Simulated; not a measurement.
# Charge state 0 of Mg_Hf in HfO2 (P2_1/c)

Aim: the structure, spin and electronic states of Mg_Hf in HfO2 (P2_1/c) with charge 0. The model is a cell of 96 host atoms with 1 Hf taken out and 1 Mg put in.

Calculated with an electronic-structure code; plane-wave PAW DFT, r2SCAN; relaxation and single points of a defect supercell.

## Step 1: The starting structure

The cell holds 96 atoms: 31 Hf, 64 O and 1 Mg. Its edges and angles: a = 10.229 Å, b = 10.363 Å, c = 10.593 Å, α = 90.0°, β = 99.5°, γ = 90.0°. It derives from HfO2 (space group P2_1/c). Nearest the centre at fractional (0.638, 0.521, 0.604): Mg88 at 0.00 Å, O93 at 2.04 Å, O22 at 2.05 Å, O68 at 2.14 Å, O84 at 2.14 Å, O91 at 2.16 Å, O53 at 2.24 Å, O90 at 2.25 Å.

Known beforehand: the electronic dielectric constant, principal values (4.68, 5.06, 5.10), and the static one, principal values (15.30, 19.46, 21.76), computed on the host (DFPT, PBEsol, on the r2SCAN cell), and a cell off the functional's own equilibrium shifts the ionic part.

The cell's shortest repeat is 10.2 Å.

The total moment is held at 2 μB.

## Step 2: Geometry, r2SCAN

Each atom starts 0.05 Å or so off its site in a random direction. Forces are taken at one point at (¼, ¼, ¼). The moment is locked at 2 μB to get this spin state; other moments, where tried, are runs of their own.

The input, q0_M2.relax/input.yaml:

```yaml
crystal:
  lattice:
    - [5.11472524, 0.0, 0.00439096]
    - [0.0, 5.18131434, 0.0]
    - [-0.8752188, 0.0, 5.22383757]
  atoms:
    - { symbol: Hf, position: [0.27617734, 0.45817284, 0.70826142] }
    - { symbol: Hf, position: [0.72382266, 0.95817284, 0.79173858] }
    - { symbol: Hf, position: [0.72382266, 0.54182716, 0.29173858] }
    - { symbol: Hf, position: [0.27617734, 0.04182716, 0.20826142] }
    - { symbol: O, position: [0.44799697, 0.74237157, 0.97842192] }
    - { symbol: O, position: [0.55200303, 0.24237157, 0.52157808] }
    - { symbol: O, position: [0.55200303, 0.25762843, 0.02157808] }
    - { symbol: O, position: [0.44799697, 0.75762843, 0.47842192] }
    - { symbol: O, position: [0.06994267, 0.33347536, 0.34426322] }
    - { symbol: O, position: [0.93005733, 0.83347536, 0.15573678] }
    - { symbol: O, position: [0.93005733, 0.66652464, 0.65573678] }
    - { symbol: O, position: [0.06994267, 0.16652464, 0.84426322] }
  supercell: [2, 2, 2]
  defects: [{ substitution: { at: 87, symbol: Mg } }]
basis:
  ecutwfc: 500
  xc_grid: 2
hamiltonian:
  xc: r2scan
  pseudopotentials: { kind: paw, paw: { folder: soft_1 } }
kpoints:
  mp_grid: { grid: [1, 1, 1], shift: [0.25, 0.25, 0.25] }
magnetization:
  spin_polarized: true
  initial_magnetization: 2
  spin_locking: { lock_magnetization: hard }
scf:
  occupations: { method: fixed }
  max_iter: 100
output:
  forces: true
  charged_corrections:
    epsilon: [[5.04, 0.0, 0.14], [0.0, 5.06, 0.0], [0.14, 0.0, 4.74]]
    static_epsilon: [[21.35, 0.0, 1.58], [0.0, 19.46, 0.0], [1.58, 0.0, 15.71]]
relax:
  f_tol: 0.02
  max_steps: 80
  random_displacement: { amplitude: 0.05, seed: 5966 }
checkpoint:
  write: "../q0_M2.relax.run"
  compress: false
  write_wavefunctions: true
  write_every: 100000
```

Started as:

```
dft run input.yaml --threads 32 --pin off --max-ram 56524MiB --backend cuda --events-out ev --progress --plain --runs-dir out --max-vram 78GiB
```

The log of the run:

```text
[... repeated set-up lines and file paths are left out, and long positions are rounded to six places ...]
Warning: This run holds its total moment fixed (magnetization.spin_locking.lock_magnetization: hard) and mixes its density by anderson or broyden (scf.mixing.algorithm, typed or taken by auto). Slabs  [...]
Engine: dft, aarch64-unknown-linux-gnu
[...]
Pseudopotential: Hf, paw, valence charge 26, recommended cutoff 500 eV (meta_gga), soft_1/Hf.paw
Pseudopotential: O, paw, valence charge 6, recommended cutoff 500 eV (meta_gga), soft_1/O.paw
Pseudopotential: Mg, paw, valence charge 10, recommended cutoff 500 eV (meta_gga), soft_1/Mg.paw
Functional definition: r2SCAN
[...]
Crystal: 96 atoms, lattice volume = 1107.655 Å³
Basis set: ecut = 500 eV, 28081 PW (Γ), exchange–correlation on 150×160×160 points (8 copies of the dense FFT grid, shifted against one another)
[...]
SCF 1 converged in 25 iterations: F = -526251.338897 eV  dr2 = 9.21e-7
[...]
relax step   2: F+E_penalty+E_count = -526252.73504760 eV  Δ(F+E_penalty+E_count) = -1.396e0 eV  max|allowed force component| = 7.070e-1 eV/Å  Δτ_max = 0.1074 Å  (18 SCF iters, dr2 threshold 1.00e-4 e [...]
[... the SCF cycles and remarks between the steps are left out from here to the last step ...]
relax step   8: F+E_penalty+E_count = -526253.49610624 eV  Δ(F+E_penalty+E_count) = -1.060e-2 eV  max|allowed force component| = 1.114e-1 eV/Å  Δτ_max = 0.0280 Å  (12 SCF iters, dr2 threshold 9.23e-6  [...]
[...]
SCF 10 converged in 13 iterations: F = -526253.502645 eV  dr2 = 1.92e-8
[...]
relax step  11: F+E_penalty+E_count = -526253.50336141 eV  Δ(F+E_penalty+E_count) = -7.166e-4 eV  max|allowed force component| = 5.659e-2 eV/Å  Δτ_max = 0.0146 Å  (10 SCF iters, dr2 threshold 1.52e-6  [...]
[...]
SCF 13 converged in 3 iterations: F = -526253.504225 eV  dr2 = 7.44e-8
[...]
SCF converged after 2 iterations
[...]
```

Elapsed: 35 s, on 1 × NVIDIA GB200 with 32 threads of Arm Neoverse V2, shared host; peak memory 4.2 GiB; 1.7 min of CPU time.

Relaxation path:

| step | energy less that of the first step (eV) | largest force component (eV/Å) |
| --- | --- | --- |
| 1 | 0.0000 | 1.5517 |
| 2 | -1.3962 | 0.7070 |
| 3 | -1.8976 | 0.5927 |
| 4 | -2.0949 | 0.4835 |
| 5 | -2.1279 | 0.1776 |
| 6 | -2.1392 | 0.1387 |
| 7 | -2.1466 | 0.1230 |
| 8 | -2.1572 | 0.1114 |
| 9 | -2.1557 | 0.1611 |
| 10 | -2.1637 | 0.0659 |
| 11 | -2.1645 | 0.0566 |
| 12 | -2.1653 | 0.0093 |
| 13 | -2.1653 | 0.0094 |

Relaxation step 9 was tried and not accepted.

The atoms that moved most (Å, from the sites as typed, ahead of the random displacement, the mean shift of all atoms taken out):

| atom | dx | dy | dz | length |
| --- | --- | --- | --- | --- |
| Mg88 | -0.010 | -0.129 | -0.092 | 0.158 |
| O90 | 0.055 | 0.087 | 0.088 | 0.135 |
| O46 | 0.034 | -0.075 | -0.014 | 0.083 |
| Hf87 | -0.045 | -0.069 | -0.009 | 0.083 |
| O93 | -0.018 | -0.068 | 0.001 | 0.070 |
| Hf50 | -0.051 | 0.020 | 0.031 | 0.063 |
| O53 | 0.033 | -0.051 | -0.007 | 0.061 |
| O71 | 0.040 | 0.044 | -0.010 | 0.061 |

The largest force component ends at 0.0094 eV/Å, within the tolerance of 0.02 eV/Å. The energy fell by 2.17 eV, counted from the randomly displaced start.

Neighbours of Mg88 at the end:

| atom | distance (Å) |
| --- | --- |
| O22 | 2.012 |
| O93 | 2.124 |
| O84 | 2.145 |
| O68 | 2.159 |
| O53 | 2.163 |
| O91 | 2.233 |
| O90 | 2.514 |
| Hf2 | 3.181 |

## Step 3: Single point

The relaxed structure is kept and the sampling changed to a 2×2×2 shifted mesh. This run also reports how far each state near the gap is spread, and the spin density at the nuclei.

The sampling is now a 2×2×2 shifted mesh.

The input, q0_M2.point/input.yaml:

```yaml
crystal:
  checkpoint: "../q0_M2.relax.run"
  host: checkpoint
basis:
  ecutwfc: 500
  xc_grid: 2
hamiltonian:
  xc: r2scan
  pseudopotentials: { kind: paw, paw: { folder: soft_1 } }
kpoints:
  mp_grid: { grid: [2, 2, 2], shift: [0.5, 0.5, 0.5] }
magnetization:
  spin_polarized: true
  initial_magnetization: 2
  spin_locking: { lock_magnetization: hard }
scf:
  occupations: { method: fermi_dirac, width: 0.01 }
  max_iter: 100
output:
  forces: true
  eigenvalues: true
  charged_corrections:
    epsilon: [[5.04, 0.0, 0.14], [0.0, 5.06, 0.0], [0.14, 0.0, 4.74]]
    static_epsilon: [[21.35, 0.0, 1.58], [0.0, 19.46, 0.0], [1.58, 0.0, 15.71]]
    defect_position: [0.638089, 0.520914, 0.604131]
  eigenstates: { localisation: true }
  populations: true
  efg: {}
  band_densities: [{ bands: [v1, v1] }, { bands: [c1, c1] }]
  write_density: true
  write_potential: true
  volumetric_format: npy
checkpoint:
  read: "../q0_M2.relax.run"
  write: "../q0_M2.point.run"
  compress: false
  write_wavefunctions: false
  write_every: 100000
```

The log of the run:

```text
[...]
crystal.checkpoint: the structure is that of <dir>, a `relax` run, at its step 13: its result, under r2scan at a charge of 0 e; 96 atoms read, 0 with a starting moment; crystal.structure_sha256 for th [...]
Hf: output.efg is read without spin–orbit coupling, which moves field gradients at and beside such atoms by some per cent and up to a factor of two; PAW files take it under magnetization.noncollinear  [...]
[...]
Crystal: 96 atoms, lattice volume = 1107.655 Å³
Basis set: ecut = 500 eV, 28081 PW (Γ), exchange–correlation on 150×160×160 points (8 copies of the dense FFT grid, shifted against one another)
Bands: 722, of which v1, the nominal top of the filled ones, is band 600 counted from 1 (599 counted from 0)
[...]
k-points: 4 of 8 (time reversal used)
[...]
SCF 1 converged in 10 iterations: F = -526253.498191 eV  dr2 = 6.44e-8
[...]
SCF converged after 10 iterations
[...]
--- Löwdin populations: 96 sites ---
[...]
spilling = 0.002741 (of n_electrons = 1200.000000)
--- Band densities, each state counted as filled ---
[...]
```

Wall time 20 s (1 × NVIDIA GB200 with 32 threads); peak memory 5.1 GiB; 4.5 min of CPU time.

Under r2SCAN at a 2×2×2 shifted mesh the largest force component on this structure is 0.02 eV/Å.

From eigenstates.tsv, first k-point; energies on the run's zero. The participation number counts the atoms that a state is spread over, of 96; bands count from 0.

| spin | band | energy (eV) | occupation | participation | largest share on | share |
| --- | --- | --- | --- | --- | --- | --- |
| down | 593 | 11.911 | 1.00 | 39.0 | O90 | 0.05 |
| down | 594 | 11.954 | 1.00 | 35.1 | O84 | 0.08 |
| down | 595 | 11.995 | 1.00 | 27.0 | O90 | 0.12 |
| down | 596 | 12.021 | 1.00 | 20.6 | O84 | 0.15 |
| down | 597 | 12.070 | 1.00 | 24.8 | O22 | 0.13 |
| down | 598 | 12.178 | 1.00 | 22.0 | O84 | 0.08 |
| down | 599 | 12.294 | 0.00 | 20.2 | O94 | 0.07 |
| down | 600 | 12.762 | 0.00 | 2.8 | O93 | 0.58 |
| down | 601 | 17.133 | 0.00 | 52.5 | Hf4 | 0.04 |
| down | 602 | 17.192 | 0.00 | 53.9 | Hf64 | 0.04 |
| down | 603 | 17.302 | 0.00 | 62.3 | Hf4 | 0.04 |
| up | 595 | 11.867 | 1.00 | 29.6 | O90 | 0.10 |
| up | 596 | 11.906 | 1.00 | 26.2 | O90 | 0.14 |
| up | 597 | 11.950 | 1.00 | 19.3 | O84 | 0.16 |
| up | 598 | 11.982 | 1.00 | 21.8 | O22 | 0.15 |
| up | 599 | 12.046 | 1.00 | 24.6 | O36 | 0.06 |
| up | 600 | 12.186 | 1.00 | 20.0 | O84 | 0.09 |
| up | 601 | 17.134 | 0.00 | 52.4 | Hf4 | 0.04 |
| up | 602 | 17.189 | 0.00 | 52.2 | Hf64 | 0.05 |
| up | 603 | 17.298 | 0.00 | 62.1 | Hf4 | 0.03 |
| up | 604 | 17.433 | 0.00 | 54.2 | Hf37 | 0.04 |
| up | 605 | 17.454 | 0.00 | 52.2 | Hf4 | 0.04 |

Under r2SCAN at the first k-point of a 2×2×2 shifted mesh, the highest filled state is spin up, spread over 20 of 96 atoms, and the lowest empty one, 0.11 eV above it, is spin down, spread over 20 of 96 atoms.

The largest moments in the atoms' spheres: O93 0.60, O94 0.08, O95 0.07, O96 0.07, O59 0.07, O70 0.07 μB.

Contact couplings A = (2/3) μ0 ge μB gN μN ρs / (2S h), for each element's most abundant magnetic isotope:

| atom | isotope | distance from the centre (Å) | contact spin density (e/Å³) | A (MHz) |
| --- | --- | --- | --- | --- |
| O93 | 17O | 2.00 | 0.660 | -29.6 |
| Hf39 | 177Hf | 3.96 | -0.696 | -9.4 |
| Hf85 | 177Hf | 3.43 | -0.588 | -7.9 |
| O96 | 17O | 3.71 | 0.126 | -5.7 |
| O22 | 17O | 2.09 | 0.117 | -5.3 |
| O46 | 17O | 4.38 | 0.0903 | -4.1 |
| O94 | 17O | 5.31 | 0.0874 | -3.9 |
| O95 | 17O | 5.01 | 0.0811 | -3.6 |
| O59 | 17O | 5.17 | 0.0759 | -3.4 |
| O36 | 17O | 4.80 | 0.0754 | -3.4 |

From the caveats of place-levels on the r2SCAN run of this state at a 2×2×2 shifted mesh, each cut to its opening words:

- charge 0 (2 μB): the far atoms show a dipole or second moment of the defect's charge, for which the correction takes or leaves out 0.087 eV: further moments aren't read, and [...]
- charge 0 (2 μB): its displacements don't fall off away from the defect: farther atoms stand 0.017 Å off the host's places
- charge 0 (2 μB): flagged: stability check not made

## Step 4: Outcome

| Quantity | Value |
| --- | --- |
| charge | 0 |
| total moment | 2.00 μB, locked in the input |
| energy gained in the first finished relaxation of this state as set up | 2.17 eV, from the randomly displaced start |
| largest displacement from the ideal sites | 0.16 Å |
| neighbours of Mg88 | O 2.01, O 2.12, O 2.14, O 2.16, O 2.16, O 2.23 Å |
| move of Mg88 off its site | 0.16 Å |
| highest filled state at the first k-point | spin up, spread over 20 of 96 atoms |
| lowest empty state at the first k-point | 0.11 eV above it, spin down, spread over 20 of 96 atoms |
| largest moment in an atom's sphere | 0.60 μB on O93 |
| largest contact hyperfine coupling | -30 MHz (17O, O93) |

In words: At charge 0 the cell relaxes by 2.17 eV from its start (a figure that depends in part on that start) in its first finished relaxation; after the last one (r2SCAN) atoms stand up to 0.16 Å from the ideal sites; at the first k-point the highest filled state is spread over 20 of 96 atoms and the lowest empty one lies 0.11 eV above it. place-levels (r2SCAN) holds charge 0 at 2 μB (lowest) and 0 μB (0.14 eV over the lowest), and puts (+1/0) at -0.06 eV (with band filling) and (0/−1) at 0.03 eV above the valence top, with a gap of 4.60 eV. The energy fell by 2.165 eV from the randomly displaced start; against the sites as typed, Mg88 ends farthest off, by 0.16 Å, once the mean shift is taken out. What this leaves open: r2SCAN makes the gap too small and tends to spread out bound carriers; spin–orbit coupling, which can matter with heavy atoms, is left out.

[Logs are printed without paths, hosts, clocks, repeated set-up lines and the standing remarks that a program may print on its own settings, such as how far it seeks lower states.]

[Hosts, paths, dates, database ids (printed as entryN), source tags and the programs' standing remarks are cut or masked in the printed files.]

[A defect's name tells the site on which it was built; relaxed atoms can leave that site.]

[For some hosts the program warned that the k-mesh of the response run may be too coarse for force constants and the static dielectric constant; such warnings are not shown here.]
